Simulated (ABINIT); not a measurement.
# Quasiparticle gap of CsBr (Pm-3m) in ABINIT, part 2 of 2

How does a plane-wave GW calculation on CsBr (Pm-3m) run from the first input to the gap?

ABINIT 10.8.3; PBE and many-body steps on it, plane waves. Known limits of the many-body steps: not at the basis limit; no spin-orbit coupling; coarse k mesh.

So far. Step 2 (Ground state): The gap is direct, at Γ. Step 3 (Bands along the symmetry lines): The gap is 4.527 eV, as in the run before at this level.

The database entry behind the starting cell differs from later determinations by our own check (0.1 to 0.3 % short, probably kX units), so it need not match the best structure at ambient conditions.

## 4. Empty states on the mesh, 2×2×2 mesh, 44 bands

Level of this step: DFT, PBE, plane waves, norm-conserving pseudopotentials (ABINIT).

The sums over transitions need many empty states on a uniform mesh; this step solves for them.

The input, run.abi:

```
acell 3*1.0 Angstrom
rprim 
  4.286000000000 0.000000000000 0.000000000000
  0.000000000000 4.286000000000 0.000000000000
  0.000000000000 0.000000000000 4.286000000000
ntypat 2
znucl 55 35
natom 2
typat 1 2
xred 
  0.000000000000 0.000000000000 0.000000000000
  0.500000000000 0.500000000000 0.500000000000
pp_dirpath "pseudos"
pseudos "Cs.upf, Br.upf"
ecut 19
ngkpt 2 2 2
nshiftk 1
shiftk 0 0 0
kptopt 1
chksymbreak 0
iscf -2
irdden 1
istwfk *1
nband 44
nbdbuf 4
tolwfr 1e-09
nstep 60
prtvol 0
indata_prefix "in"
outdata_prefix "out"
tmpdata_prefix "tmp"
```

Run with:

```
> OMP_NUM_THREADS=1 mpirun -n 4 abinit run.abi > log
```

Numbers of over 12 decimals in the logs are rounded to 6 here.

What it wrote:

```text
.Version 10.8.3 of ABINIT. v10.8.2 released Aug 2026.

 Symmetries : space group Pm -3 m (#221); Bravais cP (primitive cubic)
[... echo of the input left out ...]
== DATASET  1 ==================================================================
-   mpi_nproc: 4, omp_nthreads: 1 (-1 if OMP is not activated)

--- !DatasetInfo
iteration_state: {dtset: 1, }
dimensions: {natom: 2, nkpt: 4, mband: 44, nsppol: 1, nspinor: 1, nspden: 1, mpw: 2176, }
cutoff_energies: {ecut:  19.0, pawecutdg:  -1.0, }
electrons: {nelect:   1.60000000E+01, charge:   0.00000000E+00, occopt:   1.00000000E+00, tsmear:   1.00000000E-02, }

 Real(R)+Recip(G) space primitive vectors, cartesian coordinates (Bohr,Bohr^-1):
 R(1)=  8.0993662  0.0000000  0.0000000  G(1)=  0.1234665  0.0000000  0.0000000
 R(2)=  0.0000000  8.0993662  0.0000000  G(2)=  0.0000000  0.1234665  0.0000000
 R(3)=  0.0000000  0.0000000  8.0993662  G(3)=  0.0000000  0.0000000  0.1234665
 Unit cell volume ucvol=  5.3131625E+02 bohr^3
 Angles (23,13,12)=  9.00000000E+01  9.00000000E+01  9.00000000E+01 degrees

 getcut: wavevector=  0.0000  0.0000  0.0000  ngfft=  32  32  32
         ecut(hartree)=     19.000   => boxcut(ratio)=   2.01352

--- Pseudopotential description ------------------------------------------------
- Cs Generated using ONCVPSP code by D. R. Hamann
- 55.00000   9.00000  171031                  znucl, zion, pspdat
12 -101130 3 -1 2414                          pspcod,pspxc,lmax,lloc,mmax
     nproj     2     2     2     2
  pspatm : epsatm=   22.81663564
         --- l  ekb(1:nproj) -->
             0    6.176104    0.756334
             1    6.263084    0.786397
             2    3.737592    0.906929
[...]
pspatm: atomic psp has been read  and splines computed

- Br Generated using ONCVPSP code by D. R. Hamann
- 35.00000   7.00000  171031                  znucl, zion, pspdat
12 -101130 2 -1 1098                          pspcod,pspxc,lmax,lloc,mmax
     nproj     2     2     2     0
  pspatm : epsatm=   11.64859065
         --- l  ekb(1:nproj) -->
[...]
pspatm: atomic psp has been read  and splines computed

--------------------------------------------------------------------------------

================================================================================
 prteigrs : about to open file out_EIG
 Non-SCF case, kpt    1 (  0.00000  0.00000  0.00000), residuals and eigenvalues=
  2.72E-10  4.18E-10  1.18E-10  3.35E-10  7.02E-10  3.75E-10  4.72E-10  8.04E-10
  8.06E-10  2.10E-10  6.85E-10  1.68E-10  3.76E-10  6.17E-10  3.77E-10  4.83E-10
  1.78E-10  4.94E-10  5.18E-10  2.32E-10  4.83E-10  8.94E-10  1.74E-10  3.83E-10
[...]
4.32E-10  8.75E-10  2.72E-06  1.46E-05
 -6.7626E-01 -4.0436E-01 -1.8348E-01 -1.8348E-01 -1.8348E-01  5.0190E-02
  5.0190E-02  5.0190E-02  2.1655E-01  2.3134E-01  2.3134E-01  3.8629E-01
  3.8629E-01  3.8629E-01  4.9582E-01  4.9582E-01  5.4273E-01  5.4273E-01
  5.4273E-01  5.6833E-01  5.6833E-01  5.6833E-01  6.4044E-01  6.4044E-01
  6.4044E-01  6.6161E-01  7.6590E-01  7.8766E-01  7.8766E-01  7.8766E-01
  8.9083E-01  8.9083E-01  8.9083E-01  9.2852E-01  9.2852E-01  1.0427E+00
  1.0532E+00  1.0532E+00  1.0650E+00  1.0650E+00  1.0650E+00  1.1203E+00
  1.1965E+00  1.1965E+00
 prteigrs : prtvol=0 or 1, do not print more k-points.

--- !ResultsGS
iteration_state: {dtset: 1, }
comment   : Summary of ground state results
lattice_vectors:
- [  8.0993662,   0.0000000,   0.0000000, ]
- [  0.0000000,   8.0993662,   0.0000000, ]
- [  0.0000000,   0.0000000,   8.0993662, ]
lattice_lengths: [   8.09937,    8.09937,    8.09937, ]
lattice_angles: [ 90.000,  90.000,  90.000, ] # degrees, (23, 13, 12)
lattice_volume:   5.3131625E+02
convergence: {deltae:  0.000E+00, res2:  0.000E+00, residm:  9.946E-10, diffor:  0.000E+00, }
etotal    :  -3.92390151E+01
entropy   :   0.00000000E+00
fermie    :   5.01902092E-02
cartesian_stress_tensor: null
pressure_GPa: null
xred      :
- [  0.0000E+00,   0.0000E+00,   0.0000E+00, Cs]
- [  5.0000E-01,   5.0000E-01,   5.0000E-01, Br]
cartesian_forces: null
force_length_stats: {min: null, max: null, mean: null, }

 Integrated electronic density in atomic spheres:
 ------------------------------------------------
 Atom  Sphere_radius  Integrated_density
[...]
================================================================================

 ----iterations are completed or convergence reached----

 Mean square residual over all n,k,spin=   51.035E-11; max=  99.461E-11
 reduced coordinates (array xred) for    2 atoms
       0.000000000000      0.000000000000      0.000000000000
       0.500000000000      0.500000000000      0.500000000000

 cartesian coordinates (angstrom) at end:
    1      0.000000     0.000000     0.000000
    2      2.143000     2.143000     2.143000
 length scales=  1.889726125908  1.889726125908  1.889726125908 bohr
              =  1.000000000000  1.000000000000  1.000000000000 angstroms
 prteigrs : about to open file out_EIG
 Eigenvalues (hartree) for nkpt=   4  k points:
 kpt#   1, nband= 44, wtk=  0.12500, kpt=  0.0000  0.0000  0.0000 (reduced coord)
[...]
0.64044    0.66161    0.76590    0.78766    0.78766    0.78766    0.89083    0.89083
   0.89083    0.92852    0.92852    1.04271    1.05320    1.05320    1.06505    1.06505
   1.06505    1.12026    1.19653    1.19654
 prteigrs : prtvol=0 or 1, do not print more k-points.

== END DATASET(S) ==============================================================
================================================================================

 -outvars: echo values of variables after computation  --------
            nband          44
             nkpt           4
          spgroup         221
 [... the other variables as echoed above ...]

 Calculation completed.
```

Run time: 4.3 s. Hardware: 4 MPI ranks of Arm Neoverse V1, shared host; peak memory 0.24 GiB; 17 s of CPU time.

Numbers from this step:

```
gap                                                           : 4.527 eV
k of the valence top                                          : 0, 0, 0
k of the conduction bottom                                    : 0, 0, 0
least direct gap                                              : 4.527 eV
k points computed                                             : 4
lowest point of the top converged band, above the valence top : 25.78 eV
```

On this mesh the gap is 4.527 eV.

## 5. Screening, 2×2×2 mesh, 40 bands, screening to 87.1 eV

The RPA dielectric matrix is built and inverted for each q.

This step: RPA screening on PBE, plane waves, norm-conserving pseudopotentials.

run.abi: that of step 4 with these lines changed.

```diff
@@ -20,10 +20,11 @@
 chksymbreak 0
-iscf -2
-irdden 1
 istwfk *1
-nband 44
-nbdbuf 4
-tolwfr 1e-09
-nstep 60
-prtvol 0
+occopt 1
+irdwfk 1
+optdriver 3
+nband 40
+ecuteps 3.2
+inclvkb 2
+awtr 1
+symchi 1
 indata_prefix "in"
```

What it wrote:

```text
.Version 10.8.3 of ABINIT. v10.8.2 released Aug 2026.

 Symmetries : space group Pm -3 m (#221); Bravais cP (primitive cubic)
[... echo of the input left out ...]
== DATASET  1 ==================================================================
-   mpi_nproc: 4, omp_nthreads: 1 (-1 if OMP is not activated)

--- !DatasetInfo
iteration_state: {dtset: 1, }
dimensions: {natom: 2, nkpt: 4, mband: 40, nsppol: 1, nspinor: 1, nspden: 1, mpw: 2176, }
cutoff_energies: {ecut:  19.0, pawecutdg:  -1.0, }
electrons: {nelect:   1.60000000E+01, charge:   0.00000000E+00, occopt:   1.00000000E+00, tsmear:   1.00000000E-02, }

 SCREENING: Calculation of the susceptibility and dielectric matrices

 Based on a program developped by R.W. Godby, V. Olevano, G. Onida, and L. Reining.
 Incorporated in ABINIT by V. Olevano, G.-M. Rignanese, and M. Torrent.
.Using double precision arithmetic ; gwpc =  8

[... cell and pseudopotentials left out ...]
--------------------------------------------------------------------------------

 ==== K-mesh for the wavefunctions ====
 Number of points in the irreducible wedge :     4
[... list of points left out ...]
 Together with 48 symmetry operations and time-reversal symmetry
 yields     8 points in the full Brillouin Zone.

 ==== Q-mesh for the screening function ====
 Number of points in the irreducible wedge :     4
[... list of points left out ...]
 Together with 48 symmetry operations and time-reversal symmetry
 yields     8 points in the full Brillouin Zone.

 setmesh: FFT mesh size selected  =    24x   24x   24
          total number of points  =        13824

 vcoul_init : cutoff-mode = AUXILIARY_FUNCTION
 q-points for optical limit:   1
     1)      0.000010    0.000020    0.000030

- screening: taking advantage of time-reversal symmetry
- Maximum band index for partially occupied states nbvw = 8
- Remaining bands to be divided among processors   nbcw = 32
- Number of bands treated by each node ~8

 Number of electrons calculated from density =   16.0000; Expected =   16.0000
 average of density, n =  0.030114
 r_s =    1.9940
 omega_plasma =   16.7394 [eV]

 calculating chi0 at frequencies [eV] :
  1    0.000000E+00    0.000000E+00
  2    0.000000E+00    1.673937E+01

--------------------------------------------------------------------------------
  q-point number  1        q = ( 0.000000, 0.000000, 0.000000) [r.l.u.]
--------------------------------------------------------------------------------
[... chi0 elements left out ...]
 For q-point:  0.000010 0.000020 0.000030
  dielectric constant =   3.4649
  dielectric constant without local fields =   4.0590

  Average fulfillment of the sum rule on Im[epsilon] for q-point    1 :     56.02  [%]
[... wings left out ...]
  q-point number  2        q = ( 0.500000, 0.000000, 0.000000) [r.l.u.]
--------------------------------------------------------------------------------
[... chi0 elements left out ...]
  Average fulfillment of the sum rule on Im[epsilon] for q-point    2 :     73.80  [%]

 [... 2 further q-points ...]
```

Run time: 3.1 s. Hardware: 4 MPI ranks; peak memory 0.25 GiB.

Numbers from this step:

* ε∞ with local fields, on this mesh, along the program's q direction: 3.465
* the same without local fields: 4.059
* plasma frequency: 16.74 eV
* plane waves in the screening matrix: 147

Local fields lower ε∞ by 15 %. On a Γ-centred mesh this coarse the value itself is usually too large, while a short band sum pulls it down.

## 6. Self-energy, 2×2×2 mesh, 40 bands, screening to 87.1 eV

The self-energy is evaluated for the states that the input lists, and the levels follow from it, in one-shot runs by the linearised quasiparticle equation.

This step: G0W0 on PBE, plane waves, norm-conserving pseudopotentials.

run.abi: that of step 5 with these lines changed.

```diff
@@ -23,8 +23,15 @@
 irdwfk 1
-optdriver 3
+optdriver 4
 nband 40
+gwcalctyp 0
+ecutsigx 19
+symsigma 1
+nkptgw 1
+kptgw 
+  0.0000000000 0.0000000000 0.0000000000
+bdgw 
+  6 11
 ecuteps 3.2
-inclvkb 2
-awtr 1
-symchi 1
+irdscr 1
+ppmodel 1
 indata_prefix "in"
```

What it wrote:

```text
.Version 10.8.3 of ABINIT. v10.8.2 released Aug 2026.

 Symmetries : space group Pm -3 m (#221); Bravais cP (primitive cubic)
[... echo of the input left out ...]
== DATASET  1 ==================================================================
-   mpi_nproc: 4, omp_nthreads: 1 (-1 if OMP is not activated)

--- !DatasetInfo
iteration_state: {dtset: 1, }
dimensions: {natom: 2, nkpt: 4, mband: 40, nsppol: 1, nspinor: 1, nspden: 1, mpw: 2176, }
cutoff_energies: {ecut:  19.0, pawecutdg:  -1.0, }
electrons: {nelect:   1.60000000E+01, charge:   0.00000000E+00, occopt:   1.00000000E+00, tsmear:   1.00000000E-02, }

 SIGMA: Calculation of the GW corrections

 Based on a program developped by R.W. Godby, V. Olevano, G. Onida, and L. Reining.
 Incorporated in ABINIT by V. Olevano, G.-M. Rignanese, and M. Torrent.
.Using double precision arithmetic ; gwpc =  8

[... cell and pseudopotentials left out ...]
--------------------------------------------------------------------------------

 ==== K-mesh for the wavefunctions ====
 Number of points in the irreducible wedge :     4
[... list of points left out ...]
 Together with 48 symmetry operations and time-reversal symmetry
 yields     8 points in the full Brillouin Zone.

 ==== Q-mesh for screening function ====
 Number of points in the irreducible wedge :     4
[... list of points left out ...]
 Together with 48 symmetry operations and time-reversal symmetry
 yields     8 points in the full Brillouin Zone.

 vcoul_init : cutoff-mode = AUXILIARY_FUNCTION
 q-points for optical limit:   1
     1)      0.000010    0.000020    0.000030
 setmesh: FFT mesh size selected  =    32x   32x   32
          total number of points  =        32768

 Number of electrons calculated from density =   16.0000; Expected =   16.0000
 average of density, n =  0.030114
 r_s =    1.9940
 omega_plasma =   16.7394 [eV]

 === KS Band Gaps ===
  >>>> For spin  1
   Minimum direct gap =   4.5267 [eV], located at k-point      :   0.0000  0.0000  0.0000
   Fundamental gap    =   4.5267 [eV], Top of valence bands at :   0.0000  0.0000  0.0000
                                       Bottom of conduction at :   0.0000  0.0000  0.0000
 SIGMA fundamental parameters:
 PLASMON POLE MODEL  1
 number of plane-waves for SigmaX                 2103
 number of plane-waves for SigmaC and W            147
 number of plane-waves for wavefunctions          2103
 number of bands                                    40
 number of independent spin polarizations            1
 number of spinorial components                      1
 number of k-points in IBZ                           4
 number of q-points in IBZ                           4
 number of symmetry operations                      48
 number of k-points in BZ                            8
 number of q-points in BZ                            8
 number of frequencies for dSigma/dE                 9
 frequency step for dSigma/dE [eV]                0.25
 number of omega for Sigma on real axis              0
 max omega for Sigma on real axis  [eV]           0.00
 zcut for avoiding poles [eV]                     0.10

 EPSILON^-1 parameters (SCR file):
 dimension of the eps^-1 matrix on file            147
 dimension of the eps^-1 matrix used               147
 number of plane-waves for wavefunctions          2103
 number of bands                                    40
 number of q-points in IBZ                           4
 number of frequencies                               2
 number of real frequencies                          1
 number of imag frequencies                          1

 matrix elements of self-energy operator (all in [eV])

 Perturbative Calculation

--- !SelfEnergy_ee
iteration_state: {dtset: 1, }
kpoint     : [   0.000,    0.000,    0.000, ]
spin       : 1
KS_gap     :    4.527
QP_gap     :    6.214
Delta_QP_KS:    1.687
data: !SigmaeeData |
     Band     E0 <VxcDFT>   SigX SigC(E0)      Z dSigC/dE  Sig(E)    E-E0       E
        6   1.366 -12.789 -16.375   2.695   0.819  -0.220 -13.519  -0.730   0.636
        7   1.366 -12.789 -16.375   2.695   0.819  -0.220 -13.519  -0.730   0.636
        8   1.366 -12.789 -16.375   2.695   0.819  -0.220 -13.519  -0.730   0.636
        9   5.892  -7.224  -3.143  -2.960   0.854  -0.172  -6.267   0.957   6.850
       10   6.295  -7.280  -3.266  -2.839   0.847  -0.180  -6.284   0.996   7.291
       11   6.295  -7.280  -3.266  -2.839   0.847  -0.180  -6.284   0.996   7.291

== END DATASET(S) ==============================================================
================================================================================

 -outvars: echo values of variables after computation  --------
           etotal      0.0000000000E+00
            nband          40
             nkpt           4
          spgroup         221
 [... the other variables as echoed above ...]

 Calculation completed.
```

It took 2.8 s on 4 MPI ranks; peak memory 0.09 GiB; 11 s of CPU time.

This step gave:

```yaml
g0w0_gap_on_the_points_computed: 6.214 eV
starting_gap_on_the_mesh: 4.527 eV
k_of_the_valence_top: 0, 0, 0
k_of_the_conduction_bottom: 0, 0, 0
z_at_the_valence_top: 0.819
z_at_the_conduction_bottom: 0.854
least_direct_g0w0_gap_on_the_computed_points: 6.214 eV
```

The gap on the mesh goes from 4.53 eV to 6.21 eV, a correction of +1.69 eV.

Limits: finite bands, cutoff and mesh; no spin-orbit coupling; coarse k mesh. v1 is the top filled band, c1 the lowest empty one. Levels before and after the correction, in eV, zero at the valence-band top of each column:

```tsv
	conduction bottom	valence top
Kohn-Sham	4.53	0.00
G0W0	6.21	0.00
```

```tsv
	level	energy (eV)
Kohn-Sham	Γ v3-v1	0.000
Kohn-Sham	Γ c1	4.527
Kohn-Sham	Γ c2-c3	4.929
G0W0	Γ v3-v1	0.000
G0W0	Γ c1	6.214
G0W0	Γ c2-c3	6.655
```

## 7. Where the time went

Times are wall times on 4 MPI ranks of Arm Neoverse V1, shared host, good to a factor of about two.

```tsv
step	time	share	memory (GiB)
ground state	5.5 s	23 %	0.25
bands along the symmetry lines	7.9 s	33 %	0.25
empty states on the mesh	4.3 s	18 %	0.24
screening	3.1 s	13 %	0.25
self-energy	2.8 s	12 %	0.09
```

## 8. Summary of results

```
PBE gap              : 4.53 eV, direct
G0W0 gap on the mesh : 6.21 eV
GW settings          : 2×2×2 mesh, 40 bands, screening to 87.1 eV, Godby-Needs plasmon pole
known limits         : not at the basis limit; no spin-orbit coupling; coarse k mesh
```

G0W0 moves the gap on the mesh from 4.53 eV to 6.21 eV (+1.69 eV), with Z of 0.82 and 0.85 at the edges. Local fields lower the RPA ε∞ on this mesh from 4.06 to 3.46; a Γ-centred mesh this coarse tends to raise both, most where the direct gap is narrow, while a short band sum lowers them. Only 1 of the mesh's irreducible points was corrected, so a valley elsewhere could overtake. Bands and cutoff are finite, so the gap is not at the basis limit. The miss can reach some tenths of an eV and take either sign; the mesh is an error of its own. In the G0W0 run levels were corrected at 1 k point alone, so a gap called «on the mesh» is the least over those, and an edge elsewhere would be missed. The 2×2×2 mesh is coarse for this cell, which bears on the long-range parts of exchange and screening. The many-body steps are scalar-relativistic: spin-orbit coupling is not in them.

[Paths, hosts, dates, memory and timing lines, banners, echoed tables and standing remarks are left out of the program output.]

[Logs are printed without paths, hosts, clocks, repeated set-up lines and the standing remarks that a program may print on its own settings, such as how far it seeks lower states.]

[Runs of the session that timed out or met a known fault of the program may be left out.]

[Hosts, paths, dates, database ids (printed as entryN), source tags and the programs' standing remarks are cut or masked in the printed files.]

[G0W0 gaps are taken among the corrected bands and points alone; a level outside them can change the order at an edge.]

[Where the unnamed code stands beside ABINIT at settings called matched, ABINIT's density can come from a denser mesh and the files from another edition; pairs whose starting gaps differed by over 0.03 eV were left out, so agreement reads better than it is.]
